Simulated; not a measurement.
# Bi_Al in AlN (P6_3mc), charge −1, part 2 of 2

How does the lattice of AlN (P6_3mc) respond to Bi_Al at charge −1, and which states lie at the filling edge? The model is a cell of 72 host atoms with 1 Al taken out and 1 Bi put in.

Plane-wave PAW DFT, r2SCAN; relaxation and single points of a defect supercell at fixed charge in a uniform background.

So far: The starting structure; Relaxation, r2SCAN.

## 3. Single point

Level of this step: plane-wave PAW DFT, r2SCAN; single point of a charged defect supercell on the structure relaxed with r2SCAN.

The relaxed structure is kept and the sampling changed to a 2×2×2 shifted mesh. This run also reports how far each state near the gap is spread, and the spin density at the nuclei.

The sampling is now a 2×2×2 shifted mesh.

qm1_M1.point/input.yaml

```yaml
crystal:
  checkpoint: "../qm1_M1.relax.run"
  host: checkpoint
total_charge: -1
basis:
  ecutwfc: 500
  xc_grid: 2
hamiltonian:
  xc: r2scan
kpoints:
  mp_grid: { grid: [2, 2, 2], shift: [0.5, 0.5, 0.5] }
magnetization:
  spin_polarized: true
  initial_magnetization: 1
  spin_locking: { lock_magnetization: hard }
scf:
  occupations: { method: fermi_dirac, width: 0.01 }
  max_iter: 100
output:
  forces: true
  eigenvalues: true
  charged_corrections:
    epsilon: [4.48, 4.48, 4.71]
    static_epsilon: [8.13, 8.13, 9.66]
    defect_position: [0.444444, 0.555556, 0.499602]
  eigenstates: { localisation: true }
  populations: true
  efg: {}
  band_densities: [{ bands: [v1, v1] }, { bands: [c1, c1] }]
  write_density: true
  write_potential: true
  volumetric_format: npy
checkpoint:
  read: "../qm1_M1.relax.run"
  write: "../qm1_M1.point.run"
  compress: false
  write_wavefunctions: false
  write_every: 100000
```

Launch:

```
dft run input.yaml --threads 4 --pin off --max-ram 7536MiB --backend cpu --events-out ev --progress --plain --runs-dir out
```

Numbers of over 12 decimals in the logs are rounded to 6 here.

Output:

```text
[...]
crystal.checkpoint: the structure is that of <dir>, a `relax` run, at its step 12: its result, under r2scan at a charge of -1 e; 72 atoms read, 0 with a starting moment; crystal.structure_sha256 for this input is
Bi: output.efg is read without spin–orbit coupling, which moves field gradients at and beside such atoms by some per cent and up to a factor of two; PAW files take it under magnetization.noncollinear and magnetization.spin_orbit
[...]
Crystal: 72 atoms, lattice volume = 749.039 Å³
Basis set: ecut = 500 eV, 18913 PW (Γ), exchange–correlation on 144×144×150 points (8 copies of the dense FFT grid, shifted against one another)
Bands: 223, of which v1, the nominal top of the filled ones, is band 151 counted from 1 (150 counted from 0)
Symmetry: 1 space group operations
[...]
k-points: 4 of 8 (time reversal used)
[...]
Stability of the state it starts from, as read at its close in the collinear treatment: not read, because the mixer in use, unlike msr1, does not test its closes by its own steps (another_mixer); its run was given moments
Starting moments: Σ|m| = 1 μB on 72 of 72 sites; this step starts from the density that it was given
[...]
SCF iter  11: F=-45276.772099 eV  HF=-45276.772099 eV  |F-HF|=1.38e-10  |Δ(HF+E_count)|=   2.02e-9  Δρ=3.30e-7 (↑3.30e-7 ↓2.99e-7)  dr2=2.08e-9  dr2_τ=1.82e-11  dr2_m=6.71e-11  M=1.000 μB ∫|m|=1.123 μB  ethr=2.72e-12  ⟨swp⟩=6.8  Hψ=7908  notcnv=0
SCF 1 converged in 11 iterations: F = -45276.772099 eV  dr2 = 2.08e-9
[...]
this state was not tested for a lower state beside it, because the mixer in use, unlike msr1, does not test its closes by its own steps (another_mixer; see scf.mixing.algorithm and scf.lower_state_search)
SCF converged after 11 iterations
Magnetization: 1.0000 μB (151.0000 up, 150.0000 down)
Absolute magnetization: 1.1336 μB (∫|ρ↑−ρ↓|, with the PAW one-centre terms)
[...]
Per-site moments (μB) at R_I (Å): [(0.000305391, 0.772405), (0.00307143, 0.773489), (0.014141, 0.773808), [... 69 left out ...]
Free energy (F): -45276.772099 eV
[...]
Internal energy: -45276.772099 eV  (E = F + TS)
E sigma→0 (E₀):  -45276.772099 eV
Fermi energy:    11.348696 (↑ 11.389312, ↓ 10.504291) eV
[...]
--- Forces (eV/Å), atoms counted from 1 ---
  atom   1  Al     0.02094349    -0.01704939    -0.01175596
  atom   2  Al    -0.03149535    -0.00157969    -0.04113581
  [... 7 atoms left out ...]
  atom  10  Al    -0.00988166     0.02143831    -0.01288299
  atom  11  N      0.08522014    -0.00080801     0.07319253
  [... 14 atoms left out ...]
  atom  26  Al    -0.05850543     0.03477855     0.00658985
  [... 7 atoms left out ...]
  atom  34  Bi    -0.20691845    -0.13759990    -0.02365005
  atom  35  N      0.08990055     0.04004594    -0.01168823
  [... 4 atoms left out ...]
  atom  40  N     -0.03609338     0.04583183     0.03985579
  [... 1 atom left out ...]
  atom  42  Al     0.00036419    -0.01665004    -0.01607897
  atom  43  N      0.10698584     0.04574395     0.01663145
  [... 22 atoms left out ...]
  atom  66  Al    -0.06408559     0.11903557    -0.09786998
  [... 6 atoms left out ...]
  max |Σ_I F_I| component: 5.85e-2 eV/Å
--- PAW observables at the nuclei: V_zz in 10²¹ V/m², potentials from the cell's mean, atoms counted from 1 ---
  [... 2 lines on atoms farther from the defect left out ...]
  atom   2  Al V_zz =    +0.969981   η = 0.9730   by run symmetry: allowed
            electrostatic potential = -1231.426869 V   contact ρ = 10063.583057 e/Å³   contact ρ_s (e/Å³): all electrons -0.037195, valence -0.033610
  [... 14 lines on atoms farther from the defect left out ...]
  atom  10  Al V_zz =    +1.247385   η = 0.5101   by run symmetry: allowed
[...]
atom  11  N  V_zz =    +1.866299   η = 0.4364   by run symmetry: allowed
[...]
atom  26  Al V_zz =    +1.025673   η = 0.9359   by run symmetry: allowed
[...]
atom  34  Bi V_zz =   -86.155216   η = 0.1268   by run symmetry: allowed
[...]
atom  35  N  V_zz =    +1.871497   η = 0.5429   by run symmetry: allowed
[...]
atom  40  N  V_zz =    -1.256025   η = 0.6223   by run symmetry: allowed
[...]
atom  42  Al V_zz =    +1.526555   η = 0.8835   by run symmetry: allowed
[...]
atom  43  N  V_zz =    -0.723159   η = 0.9947   by run symmetry: allowed
[...]
atom  66  Al V_zz =    -1.452205   η = 0.9212   by run symmetry: allowed
[...]
F Makov-Payne    = n/a  (the rows are of the electrons' constant alone; dft place-levels tells what screens the charge)
[...]
--- Band table (eV; the first three rows and the last of 8) ---
[...]
[... further k-points left out ...]
--- Löwdin populations: 72 sites ---
  site symbol       q [e]    m [muB]
     0     Al      1.8511     0.0017
     1     Al      1.9032     0.0425
  [... 7 atoms left out ...]
     9     Al      1.8732     0.0058
    10      N      6.0509     0.0497
  [... 14 atoms left out ...]
    25     Al      1.9015     0.0418
  [... 7 atoms left out ...]
    33     Bi     13.9900     0.3983
    34      N      6.0472     0.0345
  [... 4 atoms left out ...]
    39      N      6.1015     0.0139
  [... 1 atom left out ...]
    41     Al      1.8729    -0.0049
    42      N      6.0920     0.1985
  [... 22 atoms left out ...]
    65     Al      1.8756    -0.0040
  [... 6 atoms left out ...]
  spilling = 0.008908 (of n_electrons = 301.000000)
--- Band densities, each state counted as filled ---
  window                                       electrons  max residual (eV)  cut levels
  bands: [v1, v1]                    1.000000 + 1.000000             4.0e-4           0
  bands: [c1, c1]                    1.000000 + 1.000000             4.1e-4           0
```

It took 4 min on 4 threads of Arm Neoverse V1, shared host; peak memory 4.7 GiB; 16 min of CPU time.

Under r2SCAN at a 2×2×2 shifted mesh the largest force component on this structure is 0.21 eV/Å, so it isn't at rest in these settings.

States next to the filling edge at the first k-point, on the run's own zero (eigenstates.tsv). The participation number counts the atoms that a state is spread over, of 72; bands count from 0.

```
spin  band  energy (eV)  occupation  participation  largest share on  share
down   144        6.924        1.00           29.0               N39   0.11
down   145        6.971        1.00           34.1               N47   0.08
down   146        7.037        1.00           24.6               N43   0.10
down   147        7.101        1.00           23.0               N43   0.12
down   148        7.228        1.00           23.3               N43   0.12
down   149        9.180        1.00            8.0               N40   0.23
down   150       11.826        0.00            9.1              Bi34   0.28
down   151       12.178        0.00            9.9              Bi34   0.27
down   152       13.045        0.00           11.7              Bi34   0.25
down   153       13.317        0.00           63.0              Al29   0.03
down   154       13.417        0.00           57.1              Al53   0.04
  up   145        6.942        1.00           33.5               N36   0.06
  up   146        7.002        1.00           29.2               N36   0.08
  up   147        7.052        1.00           26.7               N43   0.09
  up   148        7.172        1.00           27.3               N36   0.10
  up   149        8.979        1.00            7.9               N40   0.24
  up   150       10.835        1.00            7.9              Bi34   0.29
  up   151       11.990        0.00            9.4              Bi34   0.27
  up   152       12.901        0.00            9.4              Bi34   0.28
  up   153       13.264        0.00           59.9              Al29   0.04
  up   154       13.390        0.00           58.0              Al53   0.04
  up   155       13.480        0.00           63.8              Al18   0.03
```

Under r2SCAN at the first k-point of a 2×2×2 shifted mesh, the highest filled state is spin up, spread over 8 of 72 atoms, and the lowest empty one, 0.99 eV above it, is spin down, spread over 9 of 72 atoms.

Valence electrons by atom (Löwdin), nearest atoms first, with the excess over far atoms of the same element, which can also hold differences between inequivalent host sites (the log counts sites from 0):

```
atom  distance from the centre (Å)  electrons  excess
Bi34                          0.25     13.990       -
 N11                          2.18      6.051  -0.043
 N35                          2.22      6.047  -0.047
 N43                          2.22      6.092  -0.002
 N40                          2.66      6.101   0.008
 Al2                          3.08      1.903   0.051
Al26                          3.11      1.902   0.049
Al66                          3.11      1.876   0.023
```

The largest moments in the atoms' spheres: N43 0.14, Bi34 0.06, N11 0.04, N35 0.03, N8 0.02, N32 0.02 μB.

Isotropic hyperfine couplings from the contact spin densities (Fermi contact term with core polarisation, no dipolar part), the largest:

```
atom  isotope  distance from the centre (Å)  contact spin density (e/Å³)  A (MHz)
Bi34    209Bi                          0.25                        -14.4  -1554.9
 N43      14N                          2.22                         1.12     53.6
Al53     27Al                          5.34                        0.127     21.9
Al29     27Al                          5.33                        0.111     19.2
 N11      14N                          2.18                        0.290     13.9
  N8      14N                          3.66                        0.241     11.5
 N32      14N                          3.66                        0.223     10.7
Al66     27Al                          3.11                      -0.0604    -10.4
Al42     27Al                          3.12                      -0.0519     -9.0
  N3      14N                          3.65                        0.180      8.6
```

Spin density in the ac plane at fractional y = 0.556, through the centre, with atoms of Al and N and Bi within 0.45 Å of it.

Values in units of 1e-2 e/Å³, 13 rows by 16 columns, each cell a mean:
```
 0.0  0.0  0.0  0.0  0.0  0.0  0.0  0.0  0.0  0.0  0.0  0.0  0.0  0.0  0.0  0.0
 0.0  0.0  0.0  0.0  0.0  0.0 -0.1 -0.2 -0.1  0.0  0.0  0.0  0.0  0.0  0.0  0.0
 0.0  0.0  0.0  0.0  0.0  0.0 -0.1  0.0  0.0  0.0  0.0  0.0  0.0  0.0  0.0  0.0
 0.0  0.0  0.0  0.0  0.0  0.0 -0.1 -0.3 -0.1  0.0  0.0  0.0  0.0  0.0  0.0  0.0
 0.0  0.0  0.0  0.0  0.0 -0.2 -0.3 -0.3 -0.2 -0.1  0.0  0.0  0.1  0.0  0.0  0.0
 0.0  0.0  0.0  0.1  0.0 -0.3  0.1  0.8 -0.1  0.3  0.3  0.1  0.0  0.0  0.0  0.0
 0.0  0.0  0.0  0.0  0.3  0.5  0.4  0.6  0.7  1.0  0.3  0.0  0.0  0.0  0.0  0.0
 0.0  0.1  0.4  0.1  0.0  0.4  0.5  0.6  0.7  0.3  0.0  0.3  0.3  0.0  0.0  0.0
 0.0  0.0  0.2  0.3  0.0  0.0  0.1  0.1  0.0  0.0  0.1  0.3  0.1  0.0  0.0  0.0
 0.0  0.2  0.1  0.0  0.0  0.0  0.0 -0.1  0.0  0.0  0.0  0.0  0.2  0.1  0.0  0.0
 0.0  0.3  0.4  0.0  0.0  0.0 -0.1 -0.1  0.0  0.0  0.0  0.1  0.3  0.1  0.0  0.0
 0.1  0.1  0.0  0.0  0.0  0.0  0.0  0.0  0.0  0.0  0.0  0.0  0.1  0.1  0.0  0.0
 0.0  0.0  0.0  0.0  0.0  0.0  0.0  0.0  0.0  0.0  0.0  0.0  0.0  0.0  0.0  0.0
```
Columns run along a (9.3 Å), rows up along c (10.0 Å). Atoms in or near the plane, at fractional coordinates: Al at (0.11, 0.50), N at (0.11, 0.19), Al at (0.11, 0.00), N at (0.11, 0.69), Bi at (0.44, 0.52), N at (0.45, 0.18), Al at (0.45, 0.98), N at (0.44, 0.77), Al at (0.78, 0.50), N at (0.78, 0.19), Al at (0.78, 0.00), N at (0.78, 0.69).

Electrostatic potential energy in the ac plane at fractional y = 0.556, through the centre, with atoms of Al and N and Bi within 0.45 Å of it. With pseudopotentials it is smooth inside the atoms' cores, unlike the true potential.

Ten even steps from '_' (-52 eV) to '@' (11 eV), each cell a mean:
```
%%##%%%%##%%@@@@@@####%%%%##%%@@@@@@####%%####%%@@@@
@@%%######@@@@@@@@%%########%%@@@@@@%%######%%@@@@@@
@@@@@@@@@@@@@@@@@@@@%%%%%%@@@@@@@@@@@@@@%%@@@@@@@@@@
@@@@@@@@@@@@@@@@@@@@@@%%%%@@@@@@@@@@@@@@@@@@@@@@@@@@
@@@@@@@@@@@@%%%%@@@@**::--##@@%%%%@@@@@@@@@@@@@@%%%%
@@@@%%##%%@@%%%%%%%%==____++@@%%%%%%@@%%##%%@@%%%%%%
@@##::..==@@@@%%@@@@##====%%@@@@%%@@%%--..==%%%%%%%%
@@**..__--@@@@@@@@@@@@@@@@@@@@@@@@@@##::__::%%@@@@@@
@@%%++==##@@@@@@@@@@%%%%%%%%@@@@@@@@@@**==**@@@@@@@@
@@@@%%%%%%@@@@@@@@%%++----**%%@@@@@@@@%%%%%%@@@@@@@@
%%########%%@@@@%%**______..**@@@@@@%%########@@@@@@
%%##%%%%####@@@@%%++________++%%@@%%####%%%%##%%@@@@
%%##%%%%##%%@@@@@@##::____--##@@@@@@####%%####%%@@@@
@@########@@@@@@@@@@##****##@@@@@@@@%%######%%@@@@@@
@@@@%%%%@@@@@@@@@@@@@@@@@@@@@@@@@@@@@@@@%%@@@@@@@@@@
@@@@@@@@@@@@@@@@@@@@@@@@@@@@@@@@@@@@@@@@@@@@@@@@@@@@
@@@@@@@@@@@@@@@@@@@@@@@@@@@@@@@@@@@@@@@@@@@@@@@@%%%%
@@@@%%%%@@@@%%%%%%@@@@%%@@@@@@%%%%%%@@@@%%%%@@%%##%%
@@**::::**@@%%%%%%@@**::--##@@%%%%%%%%==..--##%%%%%%
@@++____==@@@@%%@@@@==____++@@@@%%@@%%--__..##@@@@@@
@@%%++==##@@@@@@@@@@##--==%%@@@@@@@@@@##==**@@@@@@@@
@@%%%%##%%@@@@@@@@@@@@%%%%@@@@@@@@@@@@%%##%%@@@@@@@@
%%########%%@@@@@@@@######%%@@@@@@@@%%########@@@@@@
%%##%%%%####@@@@@@####%%####%%@@@@@@####@@%%##%%@@@@
```
Columns run along a (9.3 Å; values clipped at the 3rd and 97th percentile), rows up along c (10.0 Å). Atoms in or near the plane, at fractional coordinates: Al at (0.11, 0.50), N at (0.11, 0.19), Al at (0.11, 0.00), N at (0.11, 0.69), Bi at (0.44, 0.52), N at (0.45, 0.18), Al at (0.45, 0.98), N at (0.44, 0.77), Al at (0.78, 0.50), N at (0.78, 0.19), Al at (0.78, 0.00), N at (0.78, 0.69).

Valence density in the ac plane at fractional y = 0.556, through the centre, with atoms of Al and N and Bi within 0.45 Å of it. It is the smooth field of the valence electrons, not physical close to the nuclei.

Values in e/Å³, 13 rows by 16 columns, each cell a mean:
```
0.3 0.1 0.1 0.3 0.4 0.3 0.1 0.1 0.2 0.4 0.4 0.3 0.1 0.2 0.4 0.5
0.2 0.1 0.1 0.2 0.2 0.2 0.4 0.5 0.3 0.2 0.2 0.1 0.1 0.1 0.2 0.3
0.2 0.3 0.3 0.2 0.1 0.4 1.8 2.7 1.1 0.2 0.1 0.3 0.4 0.3 0.2 0.1
0.6 2.3 2.3 0.7 0.2 0.4 1.5 2.2 0.9 0.2 0.3 1.2 2.7 1.6 0.4 0.2
0.5 2.0 2.0 0.5 0.1 0.2 0.4 0.5 0.3 0.1 0.2 1.0 2.3 1.3 0.3 0.1
0.2 0.3 0.3 0.2 0.1 0.4 2.8 4.4 1.8 0.3 0.1 0.2 0.3 0.3 0.1 0.1
0.3 0.1 0.1 0.3 0.3 0.6 3.5 5.6 2.2 0.4 0.3 0.2 0.1 0.1 0.4 0.4
0.3 0.1 0.2 0.3 0.3 0.3 0.4 0.7 0.3 0.3 0.3 0.3 0.1 0.2 0.4 0.4
0.1 0.1 0.1 0.2 0.2 0.1 0.1 0.1 0.1 0.1 0.2 0.1 0.1 0.1 0.2 0.2
0.4 1.2 1.0 0.3 0.1 0.3 0.7 1.0 0.5 0.2 0.2 0.5 1.2 0.9 0.3 0.2
0.9 3.0 2.6 0.6 0.2 0.4 2.2 3.2 1.3 0.3 0.2 1.2 3.2 2.2 0.4 0.2
0.3 1.0 0.9 0.3 0.1 0.2 0.8 1.2 0.5 0.1 0.1 0.4 1.1 0.7 0.2 0.1
0.2 0.1 0.1 0.2 0.2 0.2 0.2 0.1 0.2 0.2 0.2 0.2 0.1 0.1 0.2 0.2
```
Columns run along a (9.3 Å), rows up along c (10.0 Å). Atoms in or near the plane, at fractional coordinates: Al at (0.11, 0.50), N at (0.11, 0.19), Al at (0.11, 0.00), N at (0.11, 0.69), Bi at (0.44, 0.52), N at (0.45, 0.18), Al at (0.45, 0.98), N at (0.44, 0.77), Al at (0.78, 0.50), N at (0.78, 0.19), Al at (0.78, 0.00), N at (0.78, 0.69).

From the caveats of place-levels on the r2SCAN run of this state at a 2×2×2 shifted mesh, each cut to its opening words:

- charge −1 (1 μB): it parts from the run at its places by a charge that spreads by about 1.8 Å along one vector (1.4 Å or more is wide), by its potential at epsilon [4.48, 4.48, [...]
- charge −1 (1 μB): its displacements don't fall off away from the defect: farther atoms stand 0.034 Å off the host's places
- charge −1 (1 μB): flagged: stability check not made

## 4. What came out

```json
{
 "charge": "−1",
 "total moment": "1.00 μB, locked in the input",
 "energy gained in the first finished relaxation of this state as set up": "10.95 eV, from the randomly displaced start",
 "largest displacement from the ideal sites": "0.76 Å",
 "neighbours of Bi34": "N 2.21, N 2.24, N 2.43, N 2.45, Al 2.97, Al 2.99, Al 3.01, Al 3.03 Å",
 "correction by place-levels, image charge and alignment (r2SCAN)": "-0.20 eV",
 "move of Bi34 off its site": "0.25 Å",
 "highest filled state at the first k-point": "spin up, spread over 8 of 72 atoms",
 "lowest empty state at the first k-point": "0.99 eV above it, spin down, spread over 9 of 72 atoms"
}
```

At charge −1 the cell relaxes by 10.95 eV from its start (a figure that depends in part on that start) in its first finished relaxation; after the last one (r2SCAN) atoms stand up to 0.76 Å from the ideal sites; at the first k-point the highest filled state is spread over 8 of 72 atoms and the lowest empty one lies 0.99 eV above it. place-levels (r2SCAN) holds charge −1 at 1 μB, and puts (0/−1) at 4.31 eV above the valence top, with a gap of 4.88 eV. The energy fell by 10.946 eV from the randomly displaced start; against the sites as typed, N40 ends farthest off, by 0.76 Å, once the mean shift is taken out. Against a neutral run at the same places, place-levels reads the difference in charge as wide (1.76 Å where it is widest against the cell, wide from 1.40 Å); the carrier so read can be that of either run. Keep in mind: r2SCAN makes the gap too small and tends to spread out bound carriers; spin–orbit coupling, which can matter with heavy atoms, is left out; force components of up to 0.21 eV/Å remain in a run at the final settings.

[Logs are printed without paths, hosts, clocks, repeated set-up lines and the standing remarks that a program may print on its own settings, such as how far it seeks lower states.]

[Hosts, paths, dates, database ids (printed as entryN), source tags and the programs' standing remarks are cut or masked in the printed files.]

[A defect's name tells the site on which it was built; relaxed atoms can leave that site.]

[For some hosts the program warned that the k-mesh of the response run may be too coarse for force constants and the static dielectric constant; such warnings are not shown here.]
